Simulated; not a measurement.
**Preparing MgV2O6 (C2/m) as a host crystal**

Before any defect goes in: MgV2O6 (C2/m) at rest, and how it screens a charge.

Program: an electronic-structure code. Level of theory: plane-wave PAW DFT, PBEsol; relaxation of the host's cell and atoms; PAW set soft_1, in the first sound run; inputs show where later runs differ. Results are calculated unless marked as measured.

**1. Starting point**

The structure is monoclinic, space group C2/m (No. 12). The conventional cell has a = 9.767 Å, b = 3.535 Å, c = 7.055 Å, α = 90.00°, β = 106.12°, γ = 90.00°. Mg has 6 O at 2.03 to 2.22 Å nearest. Nearest to V lie 5 O at 1.68 to 2.10 Å. Nearest to O lie 3 V at 1.88 to 2.10 Å. Nearest to O lie 1 V at 1.68 Å and 1 Mg at 2.03 Å. Nearest to O lie 1 V at 1.70 Å and 2 Mg at 2.22 Å. Farther neighbours and most contacts between anions are not listed.

**2. Host cell relaxation**

Cell and atoms are relaxed together, until forces and stress fall under their thresholds.

cell/input.yaml

```yaml
crystal:
  lattice:
    - [4.883666, -1.767657, 0.0]
    - [4.883666, 1.767657, 0.0]
    - [-1.958528, 0.0, 6.77819]
  atoms:
    - { symbol: Mg, position: [0.0, 0.0, 0.5] }
    - { symbol: V, position: [0.778655, 0.778655, 0.823387] }
    - { symbol: V, position: [0.221345, 0.221345, 0.176613] }
    - { symbol: O, position: [0.286941, 0.286941, 0.917388] }
    - { symbol: O, position: [0.713059, 0.713059, 0.082612] }
    - { symbol: O, position: [0.076185, 0.076185, 0.259563] }
    - { symbol: O, position: [0.633129, 0.633129, 0.62314] }
    - { symbol: O, position: [0.923815, 0.923815, 0.740437] }
    - { symbol: O, position: [0.366871, 0.366871, 0.37686] }
basis:
  ecutwfc: 420
  xc_grid: 2
hamiltonian:
  xc: pbesol
  pseudopotentials: { kind: paw, paw: { folder: soft_1 }, xc_functional: pbe }
kpoints:
  mp_grid: { grid: [8, 8, 4] }
scf:
  occupations: { method: fixed }
  max_iter: 100
relax:
  f_tol: 0.005
  max_steps: 60
  cell: {}
output:
  forces: true
  stress: true
checkpoint:
  write: "../cell.run"
  compress: false
  write_wavefunctions: false
  write_every: 100000
```

On the command line:

```sh
$ dft run input.yaml --threads 4 --pin off --max-ram 17899MiB --backend cpu --events-out ev --progress --plain --runs-dir out
```

Numbers of over 12 decimals in the logs are rounded to 6 here.

The program printed:

```text
[... repeated set-up lines and file paths are left out, and long positions are rounded to six places ...]
Engine: dft, aarch64-unknown-linux-gnu
Pseudopotentials: kind: paw
Pseudopotential: Mg, paw, valence charge 10, recommended cutoff 420 eV (normal), soft_1/Mg.paw
Pseudopotential: V, paw, valence charge 13, recommended cutoff 420 eV (normal), soft_1/V.paw
Pseudopotential: O, paw, valence charge 6, recommended cutoff 420 eV (normal), soft_1/O.paw
Functional definition: PBEsol
  exchange = pbesol_x
  correlation = pbesol_c
Crystal: 9 atoms, lattice volume = 117.027 Å³
Basis set: ecut = 420 eV, 2285 PW (Γ), exchange–correlation on 72×72×96 points (8 copies of the dense FFT grid, shifted against one another)
Bands: 45, of which v1, the nominal top of the filled ones, is band 36 counted from 1 (35 counted from 0)
Symmetry: 4 space group operations
Space group: C2/m (ITA 12), of the structure as read, at distance tolerance 4.9e-5 Å
k-points: 78 of 256
Non-local potential: Mg, projectors of the file, l = 0: 3, l = 1: 2, l = 2: 1
Non-local potential: V, projectors of the file, l = 0: 3, l = 1: 2, l = 2: 3, l = 3: 1
Non-local potential: O, projectors of the file, l = 0: 2, l = 1: 2, l = 2: 1
PAW form: soft (Blöchl's): semilocal exchange-correlation on the pseudo side does not see the compensation charge
PAW frozen core: Mg, regenerated for the run's functional, and the local potential with it (the file was generated under x = pbe(κ = 0.804, μ = 0.219515), c = pbe(β = 0.066725))
PAW frozen core: V, regenerated for the run's functional, and the local potential with it (the file was generated under x = pbe(κ = 0.804, μ = 0.219515), c = pbe(β = 0.066725))
PAW frozen core: O, regenerated for the run's functional, and the local potential with it (the file was generated under x = pbe(κ = 0.804, μ = 0.219515), c = pbe(β = 0.066725))
PAW one-centre angular grid: Mg, 110 points (default); XC on 64 Gauss nodes
PAW one-centre angular grid: V, 590 points (default); XC on 64 Gauss nodes
PAW one-centre angular grid: O, 110 points (default); XC on 64 Gauss nodes
Initial density: superposition of atomic densities (chi_scale 0.1, normalization cell, long waves kept (reshape's long-wave potential 0.05 eV rms))
Initial wavefunctions: pseudopotential atomic-orbital guess
Functional: x = pbesol(κ = 0.804, μ = 0.123457), c = pbesol(β = 0.046)
SCF iter   1: F=—  HF=-11055.945925 eV  |F-HF|=—  |Δ(HF+E_count)|=         —  Δρ=7.86e-2  dr2=9.27e0  ethr=3.10e-3  ⟨swp⟩=4.0  Hψ=12312  notcnv=0  defer=241
preconditioner: auto → Resta (q_TF=auto, 2.516 Å⁻¹)  ε∞=7.6  [insulator: Δε(μ)=1.853 eV  Ē_g=9.270 eV  n_scr=24 (ndim 8)  ℏωp=23.8 eV  f_vac=0.025  ε∞_Penn≈7.6]
SCF iter   2: F=—  HF=-11055.600260 eV  |F-HF|=—  |Δ(HF+E_count)|=   3.46e-1  Δρ=7.51e-2  dr2=7.13e0  ethr=3.10e-3  ⟨swp⟩=2.0  Hψ=7219  notcnv=0  defer=235
SCF iter   3: F=—  HF=-11054.784437 eV  |F-HF|=—  |Δ(HF+E_count)|=   8.16e-1  Δρ=3.25e-2  dr2=1.45e0  ethr=3.10e-3  ⟨swp⟩=2.3  Hψ=6234  notcnv=0  defer=192
SCF iter   4: F=—  HF=-11054.609214 eV  |F-HF|=—  |Δ(HF+E_count)|=   1.75e-1  Δρ=1.28e-2  dr2=2.38e-1  ethr=2.02e-3  ⟨swp⟩=2.1  Hψ=4703  notcnv=0  defer=466
automatic band count: iteration 4 solves 44 bands in place of 45: the levels show a gap, and the empty bands left out lie too high to hold charge; the band table lists the bands solved (type scf.n_extra_bands for more)
SCF iter   5: F=—  HF=-11054.591174 eV  |F-HF|=—  |Δ(HF+E_count)|=   1.80e-2  Δρ=5.09e-3  dr2=4.00e-2  ethr=3.31e-4  ⟨swp⟩=2.0  Hψ=5006  notcnv=0  defer=468
SCF iter   6: F=—  HF=-11054.599269 eV  |F-HF|=—  |Δ(HF+E_count)|=   8.09e-3  Δρ=2.09e-3  dr2=7.50e-3  ethr=5.55e-5  ⟨swp⟩=2.8  Hψ=5568  notcnv=0  defer=468
SCF iter   7: F=—  HF=-11054.604403 eV  |F-HF|=—  |Δ(HF+E_count)|=   5.13e-3  Δρ=1.60e-3  dr2=3.27e-3  ethr=1.04e-5  ⟨swp⟩=2.0  Hψ=4700  notcnv=0  defer=390
automatic band count: iteration 7 solves 43 bands in place of 44: the levels show a gap, and the empty bands left out lie too high to hold charge; the band table lists the bands solved (type scf.n_extra_bands for more)
SCF iter   8: F=—  HF=-11054.604712 eV  |F-HF|=—  |Δ(HF+E_count)|=   3.09e-4  Δρ=7.43e-4  dr2=8.55e-4  ethr=4.54e-6  ⟨swp⟩=2.0  Hψ=4698  notcnv=0  defer=390
SCF iter   9: F=—  HF=-11054.604938 eV  |F-HF|=—  |Δ(HF+E_count)|=   2.26e-4  Δρ=2.19e-4  dr2=8.69e-5  ethr=1.19e-6  ⟨swp⟩=2.0  Hψ=4819  notcnv=0  defer=390
SCF iter  10: F=—  HF=-11054.604915 eV  |F-HF|=—  |Δ(HF+E_count)|=   2.26e-5  Δρ=7.53e-5  dr2=8.77e-6  ethr=1.21e-7  ⟨swp⟩=2.0  Hψ=4193  notcnv=0  defer=94
SCF iter  11: F=—  HF=-11054.604920 eV  |F-HF|=—  |Δ(HF+E_count)|=   4.66e-6  Δρ=3.41e-5  dr2=1.42e-6  ethr=1.22e-8  ⟨swp⟩=2.0  Hψ=6065  notcnv=0  defer=94
SCF iter  12: F=—  HF=-11054.604920 eV  |F-HF|=—  |Δ(HF+E_count)|=   3.10e-7  Δρ=1.02e-5  dr2=1.64e-7  ethr=1.97e-9  ⟨swp⟩=2.0  Hψ=4822  notcnv=0  defer=94
SCF iter  13: F=—  HF=-11054.604920 eV  |F-HF|=—  |Δ(HF+E_count)|=   1.52e-7  Δρ=1.04e-5  dr2=1.51e-7  ethr=1.39e-10  ⟨swp⟩=4.0  Hψ=11136  notcnv=0
SCF iter  14: F=-11054.604920 eV  HF=-11054.604920 eV  |F-HF|=2.38e-8  |Δ(HF+E_count)|=  8.93e-10  Δρ=4.51e-6  dr2=3.20e-8  ethr=1.39e-10  ⟨swp⟩=2.1  Hψ=11105  notcnv=0
SCF 1 converged in 14 iterations: F = -11054.604920 eV  dr2 = 3.20e-8
  greatest PAW one-centre occupation: 1.000 electrons in one spin orbital (limit 2), on the V atom at site 2 (counted from 0), in its partial waves of l = 0
relax step   1: F+E_penalty+E_count = -11054.60492040 eV  Δ(F+E_penalty+E_count) = +0.000e0 eV  max|allowed force component| = 1.238e0 eV/Å  Δτ_max = 0.0000 Å  P = -8.731 GPa  Ω = 117.027 Å³  (14 SCF iters, dr2 threshold 1.00e-7 eV, accepted)
[... the SCF cycles and remarks between the steps are left out from here to the last step ...]
relax step   2: F+E_penalty+E_count = -11054.77289082 eV  Δ(F+E_penalty+E_count) = -1.680e-1 eV  max|allowed force component| = 4.838e-1 eV/Å  Δτ_max = 0.0151 Å  P = -3.505 GPa  Ω = 113.335 Å³  energy of the carried Pulay correction = +1.061e-2 eV  (9 SCF iters, dr2 threshold 9.00e-7 eV, accepted)
relax step   3: F+E_penalty+E_count = -11054.80775624 eV  Δ(F+E_penalty+E_count) = -3.487e-2 eV  max|allowed force component| = 6.044e-2 eV/Å  Δτ_max = 0.0130 Å  P = +0.326 GPa  Ω = 110.769 Å³  energy of the carried Pulay correction = +1.818e-2 eV  (8 SCF iters, dr2 threshold 9.00e-7 eV, accepted)
[...]
relax step  28: F+E_penalty+E_count = -11054.81941773 eV  Δ(F+E_penalty+E_count) = +7.995e-4 eV  max|allowed force component| = 3.168e-2 eV/Å  Δτ_max = 0.0446 Å  P = -0.127 GPa  Ω = 117.721 Å³  energy of the carried Pulay correction = -1.798e-3 eV  (9 SCF iters, dr2 threshold 1.39e-7 eV, accepted)
relax step  29: F+E_penalty+E_count = -11054.81939811 eV  Δ(F+E_penalty+E_count) = +1.962e-5 eV  max|allowed force component| = 1.329e-2 eV/Å  Δτ_max = 0.0094 Å  P = -0.065 GPa  Ω = 117.801 Å³  energy of the carried Pulay correction = -2.033e-3 eV  (8 SCF iters, dr2 threshold 1.06e-7 eV, accepted)
relax step  30: F+E_penalty+E_count = -11054.81921613 eV  Δ(F+E_penalty+E_count) = +1.820e-4 eV  max|allowed force component| = 3.418e-3 eV/Å  Δτ_max = 0.0075 Å  P = +0.012 GPa  Ω = 117.884 Å³  energy of the carried Pulay correction = -2.266e-3 eV  (8 SCF iters, dr2 threshold 1.96e-8 eV, accepted)
relax step  31: F+E_penalty+E_count = -11054.82192080 eV  Δ(F+E_penalty+E_count) = -2.705e-3 eV  max|allowed force component| = 3.435e-3 eV/Å  Δτ_max = 0.0000 Å  P = +0.049 GPa  Ω = 117.884 Å³  stress off target by 1.32e-1 GPa  SCF on the basis re-selected at this cell (its energy is not comparable with the rows above)  (9 SCF iters)
relax step  32: F+E_penalty+E_count = -11054.82092646 eV  Δ(F+E_penalty+E_count) = +9.943e-4 eV  max|allowed force component| = 1.326e-2 eV/Å  Δτ_max = 0.0308 Å  P = -0.040 GPa  Ω = 118.329 Å³  energy of the carried Pulay correction = -1.316e-3 eV  (9 SCF iters, dr2 threshold 4.34e-8 eV, accepted)
relax step  33: F+E_penalty+E_count = -11054.82092085 eV  Δ(F+E_penalty+E_count) = +5.609e-6 eV  max|allowed force component| = 6.376e-3 eV/Å  Δτ_max = 0.0050 Å  P = +0.006 GPa  Ω = 118.342 Å³  energy of the carried Pulay correction = -1.351e-3 eV  (7 SCF iters, dr2 threshold 1.55e-8 eV, accepted)
relax step  34: F+E_penalty+E_count = -11054.82076430 eV  Δ(F+E_penalty+E_count) = +1.566e-4 eV  max|allowed force component| = 8.241e-3 eV/Å  Δτ_max = 0.0031 Å  P = -0.038 GPa  Ω = 118.398 Å³  energy of the carried Pulay correction = -1.508e-3 eV  (9 SCF iters, dr2 threshold 2.54e-9 eV, accepted)
relax step  35: F+E_penalty+E_count = -11054.82087368 eV  Δ(F+E_penalty+E_count) = -1.094e-4 eV  max|allowed force component| = 8.510e-4 eV/Å  Δτ_max = 0.0010 Å  P = +0.005 GPa  Ω = 118.363 Å³  energy of the carried Pulay correction = -1.408e-3 eV  (7 SCF iters, dr2 threshold 8.13e-9 eV, accepted)
relax step  36: F+E_penalty+E_count = -11054.82253395 eV  Δ(F+E_penalty+E_count) = -1.660e-3 eV  max|allowed force component| = 7.864e-4 eV/Å  Δτ_max = 0.0000 Å  P = +0.015 GPa  Ω = 118.363 Å³  stress off target by 5.28e-2 GPa  SCF on the basis re-selected at this cell (its energy is not comparable with the rows above)  (9 SCF iters)
relax step  37: F+E_penalty+E_count = -11054.82235271 eV  Δ(F+E_penalty+E_count) = +1.812e-4 eV  max|allowed force component| = 1.298e-3 eV/Å  Δτ_max = 0.0064 Å  P = +0.002 GPa  Ω = 118.442 Å³  energy of the carried Pulay correction = -2.300e-4 eV  (8 SCF iters, dr2 threshold 6.97e-9 eV, accepted)
relax step  38: F+E_penalty+E_count = -11054.82214058 eV  Δ(F+E_penalty+E_count) = +2.121e-4 eV  max|allowed force component| = 2.383e-3 eV/Å  Δτ_max = 0.0078 Å  P = +0.006 GPa  Ω = 118.519 Å³  energy of the carried Pulay correction = -4.558e-4 eV  (11 SCF iters, accepted)
iter 1 solved again at ethr=1.92e-8 eV; its pass at ethr=3.10e-3 eV (dr2=1.39e-5 eV) is discarded
SCF iter   1: F=—  HF=-11054.822143 eV  |F-HF|=—  |Δ(HF+E_count)|=         —  Δρ=1.08e-4  dr2=3.40e-7  ethr=1.92e-8  ⟨swp⟩=4.0  Hψ=22317  notcnv=0  defer=546
SCF iter   2: F=—  HF=-11054.822461 eV  |F-HF|=—  |Δ(HF+E_count)|=   3.18e-4  Δρ=5.47e-5  dr2=8.58e-8  ethr=4.72e-10  ⟨swp⟩=2.3  Hψ=6077  notcnv=0  defer=394
SCF iter   3: F=—  HF=-11054.822577 eV  |F-HF|=—  |Δ(HF+E_count)|=   1.17e-4  Δρ=4.81e-6  dr2=9.38e-9  ethr=1.19e-10  ⟨swp⟩=2.1  Hψ=5190  notcnv=0  defer=400
SCF iter   4: F=—  HF=-11054.822578 eV  |F-HF|=—  |Δ(HF+E_count)|=   4.85e-7  Δρ=2.17e-6  dr2=5.92e-9  ethr=1.30e-11  ⟨swp⟩=2.0  Hψ=5184  notcnv=0  defer=400
SCF iter   5: F=—  HF=-11054.822578 eV  |F-HF|=—  |Δ(HF+E_count)|=   5.22e-9  Δρ=5.45e-7  dr2=1.47e-10  ethr=8.23e-12  ⟨swp⟩=2.0  Hψ=3872  notcnv=0  defer=400
SCF iter   6: F=-11054.822578 eV  HF=-11054.822578 eV  |F-HF|=3.11e-10  |Δ(HF+E_count)|=  1.87e-10  Δρ=3.18e-7  dr2=4.66e-11  ethr=1.00e-12  ⟨swp⟩=4.0  Hψ=11209  notcnv=0
SCF 39 converged in 6 iterations: F = -11054.822578 eV  dr2 = 4.66e-11
relax step  39: F+E_penalty+E_count = -11054.82257797 eV  Δ(F+E_penalty+E_count) = -4.374e-4 eV  max|allowed force component| = 2.461e-3 eV/Å  Δτ_max = 0.0000 Å  P = +0.007 GPa  Ω = 118.519 Å³  stress off target by 2.73e-2 GPa  SCF on the basis re-selected at this cell (its energy is not comparable with the rows above)  (6 SCF iters)
basis re-selected at this cell: Δ(F+E_penalty+E_count) = -4.374e-4 eV, ΔP = +0.001 GPa vs the last step (what re-selecting the basis moved, of the pressure what is left beyond the Pulay correction that the steps carried, after the strain that the cell walked [...]
SCF converged after 6 iterations
Free energy (F): -11054.822578 eV
Harris-Foulkes:  -11054.822578 eV  (|F-HF|=3.11e-10)
Internal energy: -11054.822578 eV  (E = F + TS)
E sigma→0 (E₀):  -11054.822578 eV
Fermi energy:    4.032255 eV
--- Per-component energies (eV) ---
  E_band       = -1082.232077
  E_kinetic    = 1665.736446
  E_local      = -8069.112616  (includes V_loc(G=0)·N_el)
  E_nonlocal   = 670.017066
  E_hartree    = 3117.789629
  E_xc         = -676.828624
  E_vxc        = -865.527018  (∫ρ·V_xc dr)
  E_paw        = -3424.774804  (= ΣΔE_a)
  E_vpaw       = -718.931503  (= ΣTr[D̂ρ^β])
  E_aug_tail   = 0.006374  (compensation charges beyond the density's cutoff)
  E_ewald      = -4338.225997
  E_core_change = 0.569948  (= ΣΔE_core)
  E_smearing   = -0.000000  (= −TS)
  E_closure    = -0.000000  (closes the sum)
  Σ components = -11054.822578   (vs F -11054.822578, Δ=0.00e0)
--- Forces (eV/Å), atoms counted from 1 ---
  atom   1  Mg     0.00000000     0.00000000     0.00000000
  atom   2  V     -0.00062248    -0.00000000     0.00246134
  atom   3  V      0.00062248     0.00000000    -0.00246134
  atom   4  O      0.00022800     0.00000000     0.00037983
  atom   5  O     -0.00022800    -0.00000000    -0.00037983
  atom   6  O     -0.00084301     0.00000000     0.00106081
  atom   7  O      0.00090405    -0.00000000    -0.00021575
  atom   8  O      0.00084301    -0.00000000    -0.00106081
  atom   9  O     -0.00090405     0.00000000     0.00021575
  max |Σ_I F_I| component: 2.71e-19 eV/Å
--- Stress (GPa, compression-positive) ---
        0.021357      -0.000000       0.009212
       -0.000000      -0.014251      -0.000000
        0.009212      -0.000000       0.013123
  P = ⅓ Tr σ = 0.0067 GPa (0.067 kbar)
--- Relaxed structure (34 steps of the walk, 32 accepted, 5 SCFs on fresh bases) ---
  F+E_penalty+E_count = -11054.82257797 eV   max|allowed force component| = 2.461e-3 eV/Å   (the final SCF, on the basis selected at the relaxed cell)
  cell:  # Å, volume = 118.5191 Å³
    - [4.928177, -1.733327, 0.349519]
    - [4.928177, 1.733327, 0.349519]
    - [-1.491271, 0.0, 6.831551]
  atoms:
    - { symbol: Mg, position: [1.3877787807814457e-17, 1.3877787807814457e-17, 0.5] }
    - { symbol: V, position: [0.744145, 0.744145, 0.809970] }
    - { symbol: V, position: [0.255855, 0.255855, 0.190030] }
    - { symbol: O, position: [0.222033, 0.222033, 0.893788] }
    - { symbol: O, position: [0.777967, 0.777967, 0.106212] }
    - { symbol: O, position: [0.112661, 0.112661, 0.279743] }
    - { symbol: O, position: [0.614416, 0.614416, 0.626221] }
    - { symbol: O, position: [0.887339, 0.887339, 0.720257] }
    - { symbol: O, position: [0.385584, 0.385584, 0.373779] }
```

The job ended after 4.2 min (4 threads of Arm Neoverse V1, shared host; peak memory 0.67 GiB).

Relaxation path (22 of 39):

| step | energy less that of the first step (eV) | largest force component (eV/Å) | pressure (GPa) | volume (Å³) |
| --- | --- | --- | --- | --- |
| 1 | 0.0000 | 1.2383 | -8.73 | 117.03 |
| 3 | -0.2028 | 0.0604 | 0.33 | 110.77 |
| 5 | -0.2092 | 0.0469 | -0.29 | 109.94 |
| 6 | -0.2096 | 0.0371 | -0.15 | 110.14 |
| 8 | -0.2019 | 0.2270 | 0.04 | 113.91 |
| 10 | -0.2077 | 0.0394 | -0.04 | 114.10 |
| 12 | -0.2070 | 0.0258 | 0.04 | 114.61 |
| 14 | -0.2047 | 0.0494 | -0.16 | 115.86 |
| 15 | -0.2056 | 0.0228 | -0.07 | 115.66 |
| 17 | -0.2057 | 0.0041 | -0.03 | 115.67 |
| 19 | -0.2019 | 0.2357 | -0.49 | 117.46 |
| 21 | -0.2069 | 0.0595 | -0.26 | 117.58 |
| 23 | -0.2088 | 0.0303 | -0.02 | 117.11 |
| 25 | -0.2090 | 0.0082 | 0.02 | 117.08 |
| 26 | -0.2089 | 0.0020 | 0.00 | 117.11 |
| 28 | -0.2145 | 0.0317 | -0.13 | 117.72 |
| 30 | -0.2143 | 0.0034 | 0.01 | 117.88 |
| 32 | -0.2160 | 0.0133 | -0.04 | 118.33 |
| 34 | -0.2158 | 0.0082 | -0.04 | 118.40 |
| 35 | -0.2160 | 0.0009 | 0.01 | 118.36 |
| 37 | -0.2174 | 0.0013 | 0.00 | 118.44 |
| 39* | -0.2177 | 0.0025 | 0.01 | 118.52 |

Relaxation steps marked * repeat the geometry before them on a plane-wave basis chosen anew for their cell, so energy and pressure can jump there. Other such steps can lie between the rows shown. The log counts 5 steps on a newly chosen plane-wave basis, not all of them marked here; energy and pressure can jump at such steps. Relaxation steps 11, 19 were tried and not accepted.

Forces are held to the 4 operations that the run works with; a distortion that breaks them can't arise in this run.

| cell as run | before | after | change |
| --- | --- | --- | --- |
| a (Å) | 5.194 | 5.236 | +0.8 % |
| b (Å) | 5.194 | 5.236 | +0.8 % |
| c (Å) | 7.055 | 6.992 | -0.9 % |
| α (°) | 105.13 | 97.79 | -7.0 % |
| β (°) | 105.13 | 97.79 | -7.0 % |
| γ (°) | 39.80 | 38.67 | -2.8 % |
| volume (Å³/atom) | 13.00 | 13.17 | +1.3 % |

The atoms that moved most (Å, as changes of fractional coordinates times the final cell):

| atom | dx | dy | dz | length |
| --- | --- | --- | --- | --- |
| O4 | -0.605 | 0.000 | -0.207 | 0.639 |
| O5 | 0.605 | 0.000 | 0.207 | 0.639 |
| O6 | 0.329 | 0.000 | 0.163 | 0.368 |
| O8 | -0.329 | 0.000 | -0.163 | 0.368 |
| V3 | 0.320 | 0.000 | 0.116 | 0.340 |
| V2 | -0.320 | 0.000 | -0.116 | 0.340 |
| O7 | -0.189 | 0.000 | 0.008 | 0.189 |
| O9 | 0.189 | 0.000 | -0.008 | 0.189 |

This step gave:

```yaml
pressure: 0.006743 GPa
```

The relaxation ends with a largest force component of 0.0025 eV/Å and a pressure of 0.01 GPa.

(Continued in part 2 of 3.)

[Logs are printed without paths, hosts, clocks, repeated set-up lines and the standing remarks that a program may print on its own settings, such as how far it seeks lower states.]

[Hosts, paths, dates, database ids (printed as entryN), source tags and the programs' standing remarks are cut or masked in the printed files.]

[Runs of the host that timed out are not shown.]

[For some hosts the program warned that the k-mesh of the response run may be too coarse for force constants and the static dielectric constant; such warnings are not always shown.]
